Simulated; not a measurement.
## Br_C in SiC (F-43m), charge 0

One charge state (0) of a substitutional impurity in SiC (F-43m), run in a cell of 54 host atoms with 1 C taken out and 1 Br put in.

Main program and level: unnamed code; plane-wave PAW DFT, r2SCAN; relaxation and single points of a defect supercell.

**1. The structure**

The cell holds 54 atoms: 27 Si, 26 C and 1 Br. Its edges and angles: a = 9.242 Å, b = 9.242 Å, c = 9.242 Å, α = 60.0°, β = 60.0°, γ = 60.0°. It derives from SiC (space group F-43m). Nearest the centre at fractional (0.417, 0.417, 0.417): Br28 at 0.00 Å, Si29 at 1.89 Å, Si33 at 1.89 Å, Si45 at 1.89 Å, Si27 at 1.89 Å, C46 at 3.08 Å, C34 at 3.08 Å, C16 at 3.08 Å.

Structure file:

```xyz
54
Lattice="0.0000 6.5349 6.5349 6.5349 0.0000 6.5349 6.5349 6.5349 0.0000" Properties=species:S:1:pos:R:3 pbc="T T T"
Si    0.0000    0.0000    0.0000
C     1.0891    1.0891    1.0891
Si    2.1783    2.1783    0.0000
C     3.2674    3.2674    1.0891
Si    4.3566    4.3566    0.0000
C     5.4457    5.4457    1.0891
Si    2.1783    0.0000    2.1783
C     3.2674    1.0891    3.2674
Si    4.3566    2.1783    2.1783
C     5.4457    3.2674    3.2674
Si    6.5349    4.3566    2.1783
C     7.6240    5.4457    3.2674
Si    4.3566    0.0000    4.3566
C     5.4457    1.0891    5.4457
Si    6.5349    2.1783    4.3566
C     7.6240    3.2674    5.4457
Si    8.7132    4.3566    4.3566
C     9.8023    5.4457    5.4457
Si    0.0000    2.1783    2.1783
C     1.0891    3.2674    3.2674
Si    2.1783    4.3566    2.1783
C     3.2674    5.4457    3.2674
Si    4.3566    6.5349    2.1783
C     5.4457    7.6240    3.2674
Si    2.1783    2.1783    4.3566
C     3.2674    3.2674    5.4457
Si    4.3566    4.3566    4.3566
Br    5.4457    5.4457    5.4457
Si    6.5349    6.5349    4.3566
C     7.6240    7.6240    5.4457
Si    4.3566    2.1783    6.5349
C     5.4457    3.2674    7.6240
Si    6.5349    4.3566    6.5349
C     7.6240    5.4457    7.6240
Si    8.7132    6.5349    6.5349
C     9.8023    7.6240    7.6240
Si    0.0000    4.3566    4.3566
C     1.0891    5.4457    5.4457
Si    2.1783    6.5349    4.3566
C     3.2674    7.6240    5.4457
Si    4.3566    8.7132    4.3566
C     5.4457    9.8023    5.4457
Si    2.1783    4.3566    6.5349
C     3.2674    5.4457    7.6240
Si    4.3566    6.5349    6.5349
C     5.4457    7.6240    7.6240
Si    6.5349    8.7132    6.5349
C     7.6240    9.8023    7.6240
Si    4.3566    4.3566    8.7132
C     5.4457    5.4457    9.8023
Si    6.5349    6.5349    8.7132
C     7.6240    7.6240    9.8023
Si    8.7132    8.7132    8.7132
C     9.8023    9.8023    9.8023
```

Screening for the image-charge correction: ε∞ = 7.06, ε0 = 10.43, computed on the host (DFPT, PBEsol, on the r2SCAN cell), and a cell off the functional's own equilibrium shifts the ionic part.

The cell's shortest repeat is 9.2 Å.

The total moment is held at 1 μB.

**2. Relaxing the atoms, r2SCAN**

Each atom starts 0.05 Å or so off its site in a random direction: a symmetric start keeps its symmetry, and would miss off-centre moves and Jahn–Teller distortions. Forces are taken on a 2×2×2 shifted mesh. The electron count is odd, so at least one spin is unpaired; this run locks the moment at 1 μB.

q0_M1.relax/input.yaml

```yaml
crystal:
  lattice:
    - [0.0, 2.17829624, 2.17829624]
    - [2.17829624, 0.0, 2.17829624]
    - [2.17829624, 2.17829624, 0.0]
  atoms:
    - { symbol: Si, position: [0.0, 0.0, 0.0] }
    - { symbol: C, position: [0.25, 0.25, 0.25] }
  supercell: [3, 3, 3]
  defects: [{ substitution: { at: 27, symbol: Br } }]
basis:
  ecutwfc: 500
  xc_grid: 2
hamiltonian:
  xc: r2scan
  pseudopotentials: { kind: paw, paw: { folder: soft_1 } }
kpoints:
  mp_grid: { grid: [2, 2, 2], shift: [0.5, 0.5, 0.5] }
magnetization:
  spin_polarized: true
  initial_magnetization: 1
  spin_locking: { lock_magnetization: hard }
scf:
  occupations: { method: fixed }
  max_iter: 60
output:
  forces: true
  charged_corrections: { epsilon: 7.06, static_epsilon: 10.43 }
relax:
  f_tol: 0.02
  max_steps: 80
  random_displacement: { amplitude: 0.05, seed: 7293 }
checkpoint:
  write: "../q0_M1.relax.run"
  compress: false
  write_wavefunctions: true
  write_every: 100000
```

Launch:

```bash
dft run input.yaml --threads 4 --pin off --max-ram 7536MiB --backend cpu --events-out ev --progress --plain --runs-dir out
```

Numbers of over 12 decimals in the logs are rounded to 6 here.

Log:

```text
[... repeated set-up lines and file paths are left out, and long positions are rounded to six places ...]
Warning: This run holds its total moment fixed (magnetization.spin_locking.lock_magnetization: hard) and mixes its density by anderson or broyden (scf.mixing.algorithm, typed or taken by auto). [...]
Engine: dft, x86_64-unknown-linux-gnu
Pseudopotentials: kind: paw
Pseudopotential: Si, paw, valence charge 4, recommended cutoff 500 eV (meta_gga), soft_1/Si.paw
Pseudopotential: C, paw, valence charge 4, recommended cutoff 500 eV (meta_gga), soft_1/C.paw
Pseudopotential: Br, paw, valence charge 7, recommended cutoff 500 eV (meta_gga), soft_1/Br.paw
Functional definition: r2SCAN
  parameter k0 = 0.174
  parameter k1 = 0.065
  parameter a1 = 4.9479
  exchange = r2scan_x(k0 = k0, k1 = k1, a1 = a1)
  correlation = r2scan_c
Crystal: 54 atoms, lattice volume = 558.142 Å³
Basis set: ecut = 500 eV, 14163 PW (Γ), exchange–correlation on 144×144×144 points (8 copies of the dense FFT grid, shifted against one another)
Bands: 164, of which v1, the nominal top of the filled ones, is band 110 counted from 1 (109 counted from 0)
Symmetry: 1 space group operations
k-points: 4 of 8 (time reversal used)
Non-local potential: Si, projectors of the file, l = 0: 2, l = 1: 2, l = 2: 1
Non-local potential: C, projectors of the file, l = 0: 2, l = 1: 2, l = 2: 1
Non-local potential: Br, projectors of the file, l = 0: 2, l = 1: 2, l = 2: 2
PAW form: soft (Blöchl's): semilocal exchange-correlation on the pseudo side does not see the compensation charge
PAW frozen core: Si, regenerated for the run's functional (the file was generated under x = pbe(κ = 0.804, μ = 0.219515), c = pbe(β = 0.066725))
PAW frozen core: C, regenerated for the run's functional (the file was generated under x = pbe(κ = 0.804, μ = 0.219515), c = pbe(β = 0.066725))
PAW frozen core: Br, regenerated for the run's functional (the file was generated under x = pbe(κ = 0.804, μ = 0.219515), c = pbe(β = 0.066725))
PAW one-centre angular grid: Si, 302 points (default); XC on 160 Gauss nodes
PAW one-centre angular grid: C, 302 points (default); XC on 219 of its mesh's 2255 points in the sphere
PAW one-centre angular grid: Br, 302 points (default); XC on 160 Gauss nodes
Initial density: superposition of atomic densities (chi_scale 0.1, normalization cell, long waves kept (reshape's long-wave potential 0.18 eV rms))
Starting moments: Σ|m| = 1 μB on 54 of 54 sites
Initial wavefunctions: pseudopotential atomic-orbital guess
Functional: x = r2scan, c = r2scan; τ floored in thin density (d = 2e-4 eV/Å³)
SCF iter   1: F=—  HF=-26631.434223 eV  |F-HF|=—  |Δ(HF+E_count)|=         —  Δρ=7.38e-2 (↑7.28e-2 ↓7.38e-2)  dr2=1.81e2  dr2_τ=3.79e0  dr2_m=4.03e-3  M=1.000 μB ∫|m|=1.000 μB  β_m=1.20  ethr=3.10e-3  ⟨swp⟩=5.0  Hψ=4576  notcnv=0  defer=400
preconditioner: auto → Resta (q_TF=auto, 2.334 Å⁻¹)  ε∞=3.9  [insulator: Δε(μ)=0.037 eV  Ē_g=13.775 eV  n_scr=112 (ndim 8)  ℏωp=23.3 eV  f_vac=0.000  ε∞_Penn≈3.9]
spin=Collinear: Resta preconditioning applied to the charge; magnetization (m = ρ↑ − ρ↓) channel mixes plain (no charge-response kernel on spin).
SCF iter   2: F=—  HF=-26596.964867 eV  |F-HF|=—  |Δ(HF+E_count)|=    3.45e1  Δρ=4.26e-2 (↑4.23e-2 ↓4.26e-2)  dr2=5.70e1  dr2_τ=2.10e-1  dr2_m=5.65e-3  M=1.000 μB ∫|m|=1.032 μB  β_m=1.20  ethr=3.10e-3  ⟨swp⟩=4.0  Hψ=2447  notcnv=0  defer=414  κ⁻¹=1.0e0(r=1)
SCF iter   3: F=—  HF=-26585.847126 eV  |F-HF|=—  |Δ(HF+E_count)|=    1.11e1  Δρ=1.61e-2 (↑1.61e-2 ↓1.60e-2)  dr2=4.17e0  dr2_τ=2.21e-2  dr2_m=2.08e-3  M=1.000 μB ∫|m|=1.128 μB  β_m=1.20  ethr=3.10e-3  ⟨swp⟩=5.0  Hψ=2535  notcnv=0  defer=405  κ⁻¹=5.0e-2(r=2)
SCF iter   4: F=—  HF=-26586.144372 eV  |F-HF|=—  |Δ(HF+E_count)|=   2.97e-1  Δρ=1.13e-2 (↑1.13e-2 ↓1.13e-2)  dr2=1.90e0  dr2_τ=8.78e-3  dr2_m=9.20e-5  M=1.000 μB ∫|m|=1.129 μB  β_m=1.20  ethr=1.91e-3  ⟨swp⟩=1.6  Hψ=1388  notcnv=0  defer=415  κ⁻¹=4.5e-3(r=3)
SCF iter   5: F=—  HF=-26586.433223 eV  |F-HF|=—  |Δ(HF+E_count)|=   2.89e-1  Δρ=2.15e-3 (↑2.13e-3 ↓2.15e-3)  dr2=1.48e-1  dr2_τ=9.16e-4  dr2_m=4.18e-4  M=1.000 μB ∫|m|=1.145 μB  β_m=1.20  ethr=8.66e-4  ⟨swp⟩=3.5  Hψ=1459  notcnv=0  defer=419  κ⁻¹=1.5e-4(r=4)
SCF iter   6: F=—  HF=-26586.443130 eV  |F-HF|=—  |Δ(HF+E_count)|=   9.91e-3  Δρ=1.42e-3 (↑1.41e-3 ↓1.42e-3)  dr2=3.70e-2  dr2_τ=3.56e-4  dr2_m=1.04e-4  M=1.000 μB ∫|m|=1.137 μB  β_m=1.20  ethr=6.76e-5  ⟨swp⟩=4.2  Hψ=1899  notcnv=0  defer=420  κ⁻¹=1.0e-4(r=5)
SCF iter   7: F=—  HF=-26586.441966 eV  |F-HF|=—  |Δ(HF+E_count)|=   1.16e-3  Δρ=4.71e-4 (↑4.71e-4 ↓4.53e-4)  dr2=2.98e-3  dr2_τ=3.05e-5  dr2_m=1.12e-5  M=1.000 μB ∫|m|=1.127 μB  β_m=1.20  ethr=1.69e-5  ⟨swp⟩=3.2  Hψ=1865  notcnv=0  defer=420  κ⁻¹=1.4e-5(r=6)
SCF iter   8: F=—  HF=-26586.442446 eV  |F-HF|=—  |Δ(HF+E_count)|=   4.79e-4  Δρ=2.65e-4 (↑2.58e-4 ↓2.65e-4)  dr2=8.89e-4  dr2_τ=5.97e-6  dr2_m=2.14e-6  M=1.000 μB ∫|m|=1.131 μB  β_m=1.20  ethr=1.36e-6  ⟨swp⟩=2.1  Hψ=2014  notcnv=0  defer=420  κ⁻¹=3.8e-6(r=7)
SCF iter   9: F=—  HF=-26586.442791 eV  |F-HF|=—  |Δ(HF+E_count)|=   3.45e-4  Δρ=5.86e-5 (↑5.23e-5 ↓5.86e-5)  dr2=4.47e-5  dr2_τ=2.95e-7  dr2_m=2.00e-6  M=1.000 μB ∫|m|=1.133 μB  β_m=1.20  ethr=4.06e-7  ⟨swp⟩=2.0  Hψ=1705  notcnv=0  defer=420  κ⁻¹=2.8e-7(r=8)
SCF iter  10: F=—  HF=-26586.442817 eV  |F-HF|=—  |Δ(HF+E_count)|=   2.62e-5  Δρ=2.50e-5 (↑2.50e-5 ↓2.36e-5)  dr2=1.17e-5  dr2_τ=6.33e-8  dr2_m=1.10e-7  M=1.000 μB ∫|m|=1.130 μB  β_m=1.20  ethr=4.57e-9  ⟨swp⟩=5.6  Hψ=4095  notcnv=0  κ⁻¹=1.7e-7(r=8)
SCF iter  11: F=—  HF=-26586.442816 eV  |F-HF|=—  |Δ(HF+E_count)|=   1.21e-6  Δρ=1.16e-5 (↑1.15e-5 ↓1.16e-5)  dr2=2.17e-6  dr2_τ=1.58e-8  dr2_m=1.07e-7  M=1.000 μB ∫|m|=1.130 μB  β_m=1.20  ethr=4.57e-9  ⟨swp⟩=4.5  Hψ=3631  notcnv=0  κ⁻¹=7.3e-7(r=8)
SCF iter  12: F=-26586.442817 eV  HF=-26586.442817 eV  |F-HF|=9.68e-8  |Δ(HF+E_count)|=   9.38e-7  Δρ=5.22e-6 (↑5.21e-6 ↓5.22e-6)  dr2=4.85e-7  dr2_τ=4.12e-9  dr2_m=8.36e-9  M=1.000 μB ∫|m|=1.130 μB  ethr=9.91e-10  ⟨swp⟩=4.0  Hψ=3108  notcnv=0
SCF 1 converged in 12 iterations: F = -26586.442817 eV  dr2 = 4.85e-7
  greatest PAW one-centre occupation: 0.950 electrons in one spin orbital (limit 2), on the Br atom at site 27 (counted from 0), in its partial waves of l = 0
relax step   1: F+E_penalty+E_count = -26586.44281685 eV  Δ(F+E_penalty+E_count) = +0.000e0 eV  max|allowed force component| = 1.042e1 eV/Å  Δτ_max = 0.0000 Å  (12 SCF iters, dr2 threshold 1.00e-5 eV, accepted)
[... the SCF cycles and remarks between the steps are left out from here to the last step ...]
relax step   2: F+E_penalty+E_count = -26594.56730315 eV  Δ(F+E_penalty+E_count) = -8.124e0 eV  max|allowed force component| = 4.629e0 eV/Å  Δτ_max = 0.1949 Å  (10 SCF iters, dr2 threshold 1.00e-4 eV, accepted)
relax step   3: F+E_penalty+E_count = -26598.65376275 eV  Δ(F+E_penalty+E_count) = -4.086e0 eV  max|allowed force component| = 2.054e0 eV/Å  Δτ_max = 0.2000 Å  (10 SCF iters, dr2 threshold 1.00e-4 eV, accepted)
relax step   4: F+E_penalty+E_count = -26599.33073625 eV  Δ(F+E_penalty+E_count) = -6.770e-1 eV  max|allowed force component| = 1.422e0 eV/Å  Δτ_max = 0.2000 Å  (15 SCF iters, dr2 threshold 1.00e-4 eV, accepted)
relax step   5: F+E_penalty+E_count = -26599.52703276 eV  Δ(F+E_penalty+E_count) = -1.963e-1 eV  max|allowed force component| = 3.058e-1 eV/Å  Δτ_max = 0.1667 Å  (8 SCF iters, dr2 threshold 1.00e-4 eV, accepted)
relax step   6: F+E_penalty+E_count = -26599.55070281 eV  Δ(F+E_penalty+E_count) = -2.367e-2 eV  max|allowed force component| = 2.046e-1 eV/Å  Δτ_max = 0.0156 Å  (8 SCF iters, dr2 threshold 5.85e-6 eV, accepted)
relax step   7: F+E_penalty+E_count = -26599.53522884 eV  Δ(F+E_penalty+E_count) = +1.547e-2 eV  max|allowed force component| = 4.079e-1 eV/Å  Δτ_max = 0.1352 Å  (10 SCF iters, dr2 threshold 2.62e-6 eV, rejected (line search))
relax step   8: F+E_penalty+E_count = -26599.57885201 eV  Δ(F+E_penalty+E_count) = -2.815e-2 eV  max|allowed force component| = 1.063e-1 eV/Å  Δτ_max = 0.0531 Å  (12 SCF iters, accepted)
relax step   9: F+E_penalty+E_count = -26599.57601760 eV  Δ(F+E_penalty+E_count) = +2.834e-3 eV  max|allowed force component| = 1.748e-1 eV/Å  Δτ_max = 0.0495 Å  (9 SCF iters, dr2 threshold 3.05e-6 eV, rejected (line search))
relax step  10: F+E_penalty+E_count = -26599.58170538 eV  Δ(F+E_penalty+E_count) = -2.853e-3 eV  max|allowed force component| = 1.341e-1 eV/Å  Δτ_max = 0.0247 Å  (10 SCF iters, accepted)
relax step  11: F+E_penalty+E_count = -26599.58306248 eV  Δ(F+E_penalty+E_count) = -1.357e-3 eV  max|allowed force component| = 7.792e-2 eV/Å  Δτ_max = 0.0147 Å  (6 SCF iters, dr2 threshold 4.86e-6 eV, accepted)
relax step  12: F+E_penalty+E_count = -26599.58349629 eV  Δ(F+E_penalty+E_count) = -4.338e-4 eV  max|allowed force component| = 1.330e-2 eV/Å  Δτ_max = 0.0068 Å  (6 SCF iters, dr2 threshold 2.05e-6 eV, accepted)
iter 1 solved again at ethr=5.50e-11 eV; its pass at ethr=3.10e-3 eV (dr2=1.20e-7 eV) is discarded
SCF iter   1: F=—  HF=-26599.583496 eV  |F-HF|=—  |Δ(HF+E_count)|=         —  Δρ=2.67e-6 (↑2.59e-6 ↓2.67e-6)  dr2=1.20e-7  dr2_τ=5.52e-10  dr2_m=7.42e-10  M=1.000 μB ∫|m|=1.289 μB  β_m=1.20  ethr=5.50e-11  ⟨swp⟩=1.0  Hψ=3088  notcnv=0  defer=420
SCF iter   2: F=-26599.583496 eV  HF=-26599.583496 eV  |F-HF|=1.83e-8  |Δ(HF+E_count)|=   1.87e-8  Δρ=2.00e-6 (↑1.94e-6 ↓2.00e-6)  dr2=6.85e-8  dr2_τ=2.69e-10  dr2_m=2.08e-10  M=1.000 μB ∫|m|=1.289 μB  ethr=4.57e-11  ⟨swp⟩=2.0  Hψ=3107  notcnv=0
SCF 13 converged in 2 iterations: F = -26599.583496 eV  dr2 = 6.85e-8
relax step  13: F+E_penalty+E_count = -26599.58349630 eV  Δ(F+E_penalty+E_count) = -1.405e-8 eV  max|allowed force component| = 1.330e-2 eV/Å  Δτ_max = 0.0000 Å  (2 SCF iters, accepted)
NSCF: frozen V_eff on 4 k-points
the band table was solved once a step of the walk had ended and its energy, with any forces and stress, was formed, with the checks that follow a solve (7686 applications of the Hamiltonian). They found nothing against the state; [...]
iter 1 solved again at ethr=3.13e-11 eV; its pass at ethr=3.10e-3 eV (dr2=6.84e-8 eV) is discarded
SCF iter   1: F=—  HF=-26599.583496 eV  |F-HF|=—  |Δ(HF+E_count)|=         —  Δρ=2.00e-6 (↑1.94e-6 ↓2.00e-6)  dr2=6.84e-8  dr2_τ=2.69e-10  dr2_m=2.10e-10  M=1.000 μB ∫|m|=1.289 μB  β_m=1.20  ethr=3.13e-11  ⟨swp⟩=1.0  Hψ=3656  notcnv=0
SCF iter   2: F=-26599.583496 eV  HF=-26599.583496 eV  |F-HF|=1.31e-8  |Δ(HF+E_count)|=   1.22e-8  Δρ=1.53e-6 (↑1.47e-6 ↓1.53e-6)  dr2=4.05e-8  dr2_τ=1.51e-10  dr2_m=1.14e-10  M=1.000 μB ∫|m|=1.289 μB  ethr=3.12e-11  ⟨swp⟩=3.0  Hψ=2880  notcnv=0
SCF 14 converged in 2 iterations: F = -26599.583496 eV  dr2 = 4.05e-8
NSCF: frozen V_eff on 4 k-points
the band table was solved once a step of the walk had ended and its energy, with any forces and stress, was formed, with the checks that follow a solve (4911 applications of the Hamiltonian). They found nothing against the state; [...]
SCF converged after 2 iterations
Stability not checked: this state was not tested for a lower state beside it, because the mixer in use, unlike msr1, does not test its closes by its own steps (another_mixer; see scf.mixing.algorithm and scf.lower_state_search)
Magnetization: 1.0000 μB (110.0000 up, 109.0000 down)
Absolute magnetization: 1.2928 μB (∫|ρ↑−ρ↓|, with the PAW one-centre terms)
Spin contamination: 0.0794 ħ² per cell (⟨S²⟩ above its minimum at these occupations)
Per-site moments (μB) at R_I (Å): [(0.000333264, 0.774983), (0.00469944, 0.774078), (0.00205435, 0.772497), [... 51 left out ...]
Free energy (F): -26599.583496 eV
Harris-Foulkes:  -26599.583496 eV  (|F-HF|=1.31e-8)
Internal energy: -26599.583496 eV  (E = F + TS)
E sigma→0 (E₀):  -26599.583496 eV
Fermi energy:    11.874123 (↑ 11.874123, ↓ 11.614121) eV
--- Per-component energies (eV) ---
  E_band       = 737.591213
  E_kinetic    = 3686.500448
  E_local      = -2554.796929  (includes V_loc(G=0)·N_el)
  E_nonlocal   = 1222.085759
  E_hartree    = 867.756126
  E_xc         = -2886.211586
  E_vxc        = -3251.559467  (∫ρ·V_xc dr)
  E_paw        = -18974.413534  (= ΣΔE_a)
  E_vpaw       = -251.539074  (= ΣTr[D̂ρ^β])
  E_aug_tail   = 0.000388  (compensation charges beyond the density's cutoff)
  E_vtau       = 151.387929  (kinetic-family band-sum trace: ∫τ·v_τ [+ j·A + Jᵃ·Aᵃ] dr)
  E_ewald      = -7957.638161
  E_core_change = -2.866008  (= ΣΔE_core)
  E_smearing   = -0.000000  (= −TS)
  E_closure    = 0.000000  (closes the sum)
  Σ components = -26599.583496   (vs F -26599.583496, Δ=0.00e0)
--- Forces (eV/Å), atoms counted from 1 ---
  atom   1  Si     0.00014619     0.00056278     0.00031145
  atom   2  C      0.00316430     0.00162901    -0.00431933
  [... 9 atoms left out ...]
  atom  12  C      0.00280656    -0.00342782     0.00217045
  [... 3 atoms left out ...]
  atom  16  C     -0.00145442     0.00173574     0.00116714
  [... 10 atoms left out ...]
  atom  27  Si     0.00149375    -0.00438260    -0.00495483
  atom  28  Br     0.00026625    -0.00564820     0.01330774
  atom  29  Si     0.00373600    -0.00021678    -0.00400853
  atom  30  C      0.00379307    -0.00073873     0.00242680
  [... 2 atoms left out ...]
  atom  33  Si    -0.00199728    -0.00765924     0.00476874
  atom  34  C     -0.00064154    -0.00534750    -0.00120185
  [... 10 atoms left out ...]
  atom  45  Si     0.00313372    -0.01008432     0.00384136
  atom  46  C     -0.00337386    -0.00211680    -0.00017153
  [... 8 atoms left out ...]
  max |Σ_I F_I| component: 1.48e-3 eV/Å
--- Band table (eV; the first three rows and the last of 8) ---
  k-point 0 ↑: bands = ["-8.8030", "-6.3791", "-5.4218", "-4.8903", [... 156 left out ...] "18.4193", "18.5321", "18.5483", "18.6203"]
  k-point 1 ↑: bands = ["-8.7960", "-6.1327", "-5.7316", "-5.3545", [... 156 left out ...] "18.2654", "18.3100", "18.3900", "18.4941"]
  [... further k-points left out ...]
--- Relaxed structure (13 steps of the walk, 11 accepted, 0 SCFs on fresh bases) ---
  F+E_penalty+E_count = -26599.58349630 eV   max|allowed force component| = 1.330e-2 eV/Å
  atoms:
    - { symbol: Si, position: [-0.000306, -0.000221, -0.000116] }
    - { symbol: C, position: [0.081761, 0.081821, 0.084744] }
    [... 9 atoms left out ...]
    - { symbol: C, position: [0.077078, 0.419807, 0.750384] }
    [... 3 atoms left out ...]
    - { symbol: C, position: [0.080633, 0.751652, 0.417118] }
    [... 10 atoms left out ...]
    - { symbol: Si, position: [0.306705, 0.306760, 0.305396] }
    - { symbol: Br, position: [0.412228, 0.412166, 0.420684] }
    - { symbol: Si, position: [0.308025, 0.308110, 0.743612] }
    - { symbol: C, position: [0.419374, 0.419413, 0.750974] }
    [... 2 atoms left out ...]
    - { symbol: Si, position: [0.317640, 0.717081, 0.315868] }
    - { symbol: C, position: [0.417427, 0.752794, 0.416886] }
    [... 10 atoms left out ...]
    - { symbol: Si, position: [0.717205, 0.317636, 0.315807] }
    - { symbol: C, position: [0.752757, 0.417483, 0.416886] }
    [... 8 atoms left out ...]
```

Wall time 7.5 min (4 threads of Intel Xeon Platinum 8375C at 2.90GHz (Ice Lake), shared host); peak memory 3.3 GiB.

Relaxation path:

| step | energy less that of the first step (eV) | largest force component (eV/Å) |
| --- | --- | --- |
| 1 | 0.0000 | 10.4190 |
| 2 | -8.1245 | 4.6294 |
| 3 | -12.2109 | 2.0537 |
| 4 | -12.8879 | 1.4217 |
| 5 | -13.0842 | 0.3058 |
| 6 | -13.1079 | 0.2046 |
| 7 | -13.0924 | 0.4079 |
| 8 | -13.1360 | 0.1063 |
| 9 | -13.1332 | 0.1748 |
| 10 | -13.1389 | 0.1341 |
| 11 | -13.1402 | 0.0779 |
| 12 | -13.1407 | 0.0133 |
| 13 | -13.1407 | 0.0133 |

Relaxation steps 7, 9 were tried and not accepted.

The atoms that moved most (Å, from the sites as typed, ahead of the random displacement, the mean shift of all atoms taken out):

| atom | dx | dy | dz | length |
| --- | --- | --- | --- | --- |
| Si27 | -0.355 | -0.355 | -0.345 | 0.609 |
| Si29 | 0.339 | 0.339 | -0.327 | 0.580 |
| Si45 | -0.216 | 0.217 | 0.231 | 0.384 |
| Si33 | 0.216 | -0.215 | 0.230 | 0.382 |
| Br28 | -0.002 | -0.001 | -0.055 | 0.055 |
| C26 | -0.025 | -0.025 | 0.041 | 0.055 |
| C30 | 0.025 | 0.026 | 0.039 | 0.053 |
| C10 | 0.041 | -0.025 | -0.021 | 0.052 |

The largest force component ends at 0.0133 eV/Å, within the tolerance of 0.02 eV/Å. The energy fell by 13.14 eV, counted from the randomly displaced start.

Neighbours of Br28 at the end:

| atom | distance (Å) |
| --- | --- |
| Si33 | 2.302 |
| Si45 | 2.302 |
| Si29 | 2.437 |
| Si27 | 2.462 |
| C24 | 3.072 |
| C22 | 3.073 |
| C12 | 3.073 |
| C10 | 3.073 |
| C40 | 3.100 |
| C16 | 3.101 |
| C26 | 3.115 |
| C30 | 3.120 |

(Continued in part 2 of 2.)

[Logs are printed without paths, hosts, clocks, repeated set-up lines and the standing remarks that a program may print on its own settings, such as how far it seeks lower states.]

[Hosts, paths, dates, database ids (printed as entryN), source tags and the programs' standing remarks are cut or masked in the printed files.]

[A defect's name tells the site on which it was built; relaxed atoms can leave that site.]

[For some hosts the program warned that the k-mesh of the response run may be too coarse for force constants and the static dielectric constant; such warnings are not shown here.]
